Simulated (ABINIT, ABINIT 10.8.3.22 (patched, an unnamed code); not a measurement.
# KBr (Pm-3m): changed settings of a GW run in ABINIT

Aim: change inputs of a GW run on KBr (Pm-3m) and see what moves.

Program: ABINIT 10.8.3.22 (patched build). Level of theory: LDA and many-body steps on it, plane waves. Results are calculated unless marked as measured.

### Step 1. Set-up

It takes space group Pm-3m (No. 221, cubic). Conventional cell: a = 4.043 Å, b = 4.043 Å, c = 4.043 Å, α = 90.00°, β = 90.00°, γ = 90.00°. Nearest to K lie 8 Br at 3.50 Å. Nearest to Br lie 8 K at 3.50 Å. Farther neighbours and most contacts between anions are not listed.

Structure file:

```cif
data_structure
_symmetry_space_group_name_H-M 'Pm-3m'
_symmetry_Int_Tables_number 221
_cell_length_a 4.0435
_cell_length_b 4.0435
_cell_length_c 4.0435
_cell_angle_alpha 90.000
_cell_angle_beta 90.000
_cell_angle_gamma 90.000
_cell_volume 66.11
loop_
_atom_site_label
_atom_site_type_symbol
_atom_site_symmetry_multiplicity
_atom_site_Wyckoff_symbol
_atom_site_fract_x
_atom_site_fract_y
_atom_site_fract_z
_atom_site_occupancy
K1 K 1 a 0.00000 0.00000 0.00000 1
Br1 Br 1 b 0.50000 0.50000 0.50000 1
```

The cell and positions are those that the Materials Project relaxed with its own functionals (PBE, PBE+U or r2SCAN), kept fixed. This is not the form that KBr usually takes at ambient conditions.

### Step 2. Screening, 2×2×2 mesh, 51 bands, screening to 114.3 eV

This step: ABINIT 10.8.3.22 (patched build); RPA screening on LDA, plane waves, norm-conserving pseudopotentials.

The RPA dielectric matrix is built and inverted for each q.

Contents of run.abi:

```
acell 3*1.0 Angstrom
rprim 
  4.043499000000 0.000000000000 0.000000000000
  0.000000000000 4.043499000000 0.000000000000
  0.000000000000 0.000000000000 4.043499000000
ntypat 2
znucl 19 35
natom 2
typat 1 2
xred 
  0.000000000000 0.000000000000 0.000000000000
  0.500000000000 0.500000000000 0.500000000000
pp_dirpath "pseudos"
pseudos "K.upf, Br.upf"
ecut 32
ngkpt 2 2 2
nshiftk 1
shiftk 0 0 0
kptopt 1
chksymbreak 0
istwfk *1
occopt 1
irdwfk 1
optdriver 3
nband 51
ecuteps 4.2
inclvkb 2
awtr 1
symchi 1
indata_prefix "in"
outdata_prefix "out"
tmpdata_prefix "tmp"
```

Command:

```sh
$ abinit run.abi > log
```

Output:

```text
.Version 10.8.3.22 of ABINIT. v10.8.2 released Aug 2026.

 Symmetries : space group Pm -3 m (#221); Bravais cP (primitive cubic)
[... echo of the input left out ...]
== DATASET  1 ==================================================================
-   mpi_nproc: 1, omp_nthreads: -1 (-1 if OMP is not activated)

--- !DatasetInfo
iteration_state: {dtset: 1, }
dimensions: {natom: 2, nkpt: 4, mband: 51, nsppol: 1, nspinor: 1, nspden: 1, mpw: 3900, }
cutoff_energies: {ecut:  32.0, pawecutdg:  -1.0, }
electrons: {nelect:   1.60000000E+01, charge:   0.00000000E+00, occopt:   1.00000000E+00, tsmear:   1.00000000E-02, }

 SCREENING: Calculation of the susceptibility and dielectric matrices

 Based on a program developped by R.W. Godby, V. Olevano, G. Onida, and L. Reining.
 Incorporated in ABINIT by V. Olevano, G.-M. Rignanese, and M. Torrent.
.Using double precision arithmetic ; gwpc =  8

[... cell and pseudopotentials left out ...]
--------------------------------------------------------------------------------

 ==== K-mesh for the wavefunctions ====
 Number of points in the irreducible wedge :     4
[... list of points left out ...]
 Together with 48 symmetry operations and time-reversal symmetry
 yields     8 points in the full Brillouin Zone.

 ==== Q-mesh for the screening function ====
 Number of points in the irreducible wedge :     4
[... list of points left out ...]
 Together with 48 symmetry operations and time-reversal symmetry
 yields     8 points in the full Brillouin Zone.

 setmesh: FFT mesh size selected  =    27x   27x   27
          total number of points  =        19683

 vcoul_init : cutoff-mode = AUXILIARY_FUNCTION
 q-points for optical limit:   1
     1)      0.000010    0.000020    0.000030

- screening: taking advantage of time-reversal symmetry
- Maximum band index for partially occupied states nbvw = 8
- Remaining bands to be divided among processors   nbcw = 43
- Number of bands treated by each node ~43

 Number of electrons calculated from density =   16.0000; Expected =   16.0000
 average of density, n =  0.035863
 r_s =    1.8811
 omega_plasma =   18.2676 [eV]

 calculating chi0 at frequencies [eV] :
  1    0.000000E+00    0.000000E+00
  2    0.000000E+00    1.826759E+01

--------------------------------------------------------------------------------
  q-point number  1        q = ( 0.000000, 0.000000, 0.000000) [r.l.u.]
--------------------------------------------------------------------------------
[... chi0 elements left out ...]
 For q-point:  0.000010 0.000020 0.000030
  dielectric constant =   3.6039
  dielectric constant without local fields =   4.2526

  Average fulfillment of the sum rule on Im[epsilon] for q-point    1 :     59.91  [%]
[... wings left out ...]
  q-point number  2        q = ( 0.500000, 0.000000, 0.000000) [r.l.u.]
--------------------------------------------------------------------------------
[... chi0 elements left out ...]
  Average fulfillment of the sum rule on Im[epsilon] for q-point    2 :     70.42  [%]

 [... 2 further q-points ...]
```

The job ended after 5.8 s (1 MPI rank of Arm Neoverse V1, shared host; peak memory 0.14 GiB).

This step gave:

| Quantity | Value |
| --- | --- |
| ε∞ with local fields, on this mesh, along the program's q direction | 3.604 |
| the same without local fields | 4.253 |
| plasma frequency | 18.27 eV |
| plane waves in the screening matrix | 179 |

Local fields lower ε∞ by 15 %. On a Γ-centred mesh this coarse the value itself is usually too large, while a short band sum pulls it down.

### Step 3. Base

The self-energy is evaluated for the states that the input lists, and the levels follow from it, in one-shot runs by the linearised quasiparticle equation.

This step: G0W0 on LDA, plane waves, norm-conserving pseudopotentials.

Changes to run.abi since step 2:

```diff
@@ -23,8 +23,17 @@
 irdwfk 1
-optdriver 3
+optdriver 4
 nband 51
+gwcalctyp 0
+ecutsigx 32
+symsigma 1
+nkptgw 2
+kptgw 
+  0.5000000000 0.5000000000 0.0000000000
+  0.0000000000 0.0000000000 0.0000000000
+bdgw 
+  6 10
+  6 11
 ecuteps 4.2
-inclvkb 2
-awtr 1
-symchi 1
+irdscr 1
+ppmodel 1
 indata_prefix "in"
```

Command:

```sh
$ abinit run.abi > log
```

Output:

```text
.Version 10.8.3.22 of ABINIT. v10.8.2 released Aug 2026.

 Symmetries : space group Pm -3 m (#221); Bravais cP (primitive cubic)
[... echo of the input left out ...]
== DATASET  1 ==================================================================
-   mpi_nproc: 1, omp_nthreads: -1 (-1 if OMP is not activated)

--- !DatasetInfo
iteration_state: {dtset: 1, }
dimensions: {natom: 2, nkpt: 4, mband: 51, nsppol: 1, nspinor: 1, nspden: 1, mpw: 3900, }
cutoff_energies: {ecut:  32.0, pawecutdg:  -1.0, }
electrons: {nelect:   1.60000000E+01, charge:   0.00000000E+00, occopt:   1.00000000E+00, tsmear:   1.00000000E-02, }

 SIGMA: Calculation of the GW corrections

 Based on a program developped by R.W. Godby, V. Olevano, G. Onida, and L. Reining.
 Incorporated in ABINIT by V. Olevano, G.-M. Rignanese, and M. Torrent.
.Using double precision arithmetic ; gwpc =  8

[... cell and pseudopotentials left out ...]
--------------------------------------------------------------------------------

 ==== K-mesh for the wavefunctions ====
 Number of points in the irreducible wedge :     4
[... list of points left out ...]
 Together with 48 symmetry operations and time-reversal symmetry
 yields     8 points in the full Brillouin Zone.

 ==== Q-mesh for screening function ====
 Number of points in the irreducible wedge :     4
[... list of points left out ...]
 Together with 48 symmetry operations and time-reversal symmetry
 yields     8 points in the full Brillouin Zone.

 vcoul_init : cutoff-mode = AUXILIARY_FUNCTION
 q-points for optical limit:   1
     1)      0.000010    0.000020    0.000030
 setmesh: FFT mesh size selected  =    40x   40x   40
          total number of points  =        64000

 Number of electrons calculated from density =   16.0000; Expected =   16.0000
 average of density, n =  0.035863
 r_s =    1.8811
 omega_plasma =   18.2676 [eV]

 === KS Band Gaps ===
  >>>> For spin  1
   Minimum direct gap =   3.7415 [eV], located at k-point      :   0.0000  0.0000  0.0000
   Fundamental gap    =   3.4734 [eV], Top of valence bands at :   0.5000  0.5000  0.0000
                                       Bottom of conduction at :   0.0000  0.0000  0.0000
 SIGMA fundamental parameters:
 PLASMON POLE MODEL  1
 number of plane-waves for SigmaX                 3887
 number of plane-waves for SigmaC and W            179
 number of plane-waves for wavefunctions          3887
 number of bands                                    51
 number of independent spin polarizations            1
 number of spinorial components                      1
 number of k-points in IBZ                           4
 number of q-points in IBZ                           4
 number of symmetry operations                      48
 number of k-points in BZ                            8
 number of q-points in BZ                            8
 number of frequencies for dSigma/dE                 9
 frequency step for dSigma/dE [eV]                0.25
 number of omega for Sigma on real axis              0
 max omega for Sigma on real axis  [eV]           0.00
 zcut for avoiding poles [eV]                     0.10

 EPSILON^-1 parameters (SCR file):
 dimension of the eps^-1 matrix on file            179
 dimension of the eps^-1 matrix used               179
 number of plane-waves for wavefunctions          3887
 number of bands                                    51
 number of q-points in IBZ                           4
 number of frequencies                               2
 number of real frequencies                          1
 number of imag frequencies                          1

 matrix elements of self-energy operator (all in [eV])

 Perturbative Calculation

--- !SelfEnergy_ee
iteration_state: {dtset: 1, }
kpoint     : [   0.500,    0.500,    0.000, ]
spin       : 1
KS_gap     :    4.912
QP_gap     :    7.342
Delta_QP_KS:    2.430
data: !SigmaeeData |
     Band     E0 <VxcDFT>   SigX SigC(E0)      Z dSigC/dE  Sig(E)    E-E0       E
        6  -0.485 -11.786 -15.596   2.367   0.804  -0.243 -12.947  -1.161  -1.646
        7  -0.485 -11.786 -15.596   2.367   0.804  -0.243 -12.947  -1.161  -1.646
        8   0.934 -12.877 -16.623   2.462   0.807  -0.238 -13.913  -1.036  -0.102
        9   5.846  -7.855  -3.158  -3.053   0.847  -0.180  -6.462   1.393   7.239
       10   7.173  -9.021  -3.831  -3.062   0.844  -0.184  -7.224   1.797   8.971

--- !SelfEnergy_ee
iteration_state: {dtset: 1, }
kpoint     : [   0.000,    0.000,    0.000, ]
spin       : 1
KS_gap     :    3.741
QP_gap     :    6.083
Delta_QP_KS:    2.341
data: !SigmaeeData |
     Band     E0 <VxcDFT>   SigX SigC(E0)      Z dSigC/dE  Sig(E)    E-E0       E
        6   0.666 -12.659 -16.413   2.434   0.808  -0.238 -13.725  -1.066  -0.400
        7   0.666 -12.659 -16.413   2.434   0.808  -0.238 -13.725  -1.066  -0.400
        8   0.666 -12.659 -16.413   2.434   0.808  -0.238 -13.725  -1.066  -0.400
        9   4.407  -7.880  -3.262  -3.112   0.846  -0.182  -6.605   1.275   5.682
       10   6.528  -8.328  -3.363  -3.029   0.847  -0.181  -6.689   1.639   8.167
       11   6.528  -8.328  -3.363  -3.029   0.847  -0.181  -6.689   1.639   8.167

== END DATASET(S) ==============================================================
================================================================================

 -outvars: echo values of variables after computation  --------
           etotal      0.0000000000E+00
            nband          51
             nkpt           4
          spgroup         221
 [... the other variables as echoed above ...]

 Calculation completed.
```

Wall time 7 s (1 MPI rank); peak memory 0.16 GiB.

This step gave:

```yaml
g0w0_gap_on_the_points_computed: 5.784 eV
starting_gap_on_the_mesh: 3.473 eV
k_of_the_valence_top: 0.5, 0.5, 0
k_of_the_conduction_bottom: 0, 0, 0
z_at_the_valence_top: 0.807
z_at_the_conduction_bottom: 0.846
least_direct_g0w0_gap_on_the_computed_points: 6.082 eV
```

The gap on the mesh goes from 3.47 eV to 5.78 eV, a correction of +2.31 eV.

(Part 1 of 2 ends here.)

[Paths, hosts, dates, memory and timing lines, banners, echoed tables and standing remarks are left out of the program output.]

[Logs are printed without paths, hosts, clocks, repeated set-up lines and the standing remarks that a program may print on its own settings, such as how far it seeks lower states.]

[Runs of the session that timed out or met a known fault of the program may be left out.]

[Hosts, paths, dates, database ids (printed as entryN), source tags and the programs' standing remarks are cut or masked in the printed files.]

[G0W0 gaps are taken among the corrected bands and points alone; a level outside them can change the order at an edge.]

[Where the unnamed code stands beside ABINIT at settings called matched, ABINIT's density can come from a denser mesh and the files from another edition; pairs whose starting gaps differed by over 0.03 eV were left out, so agreement reads better than it is.]
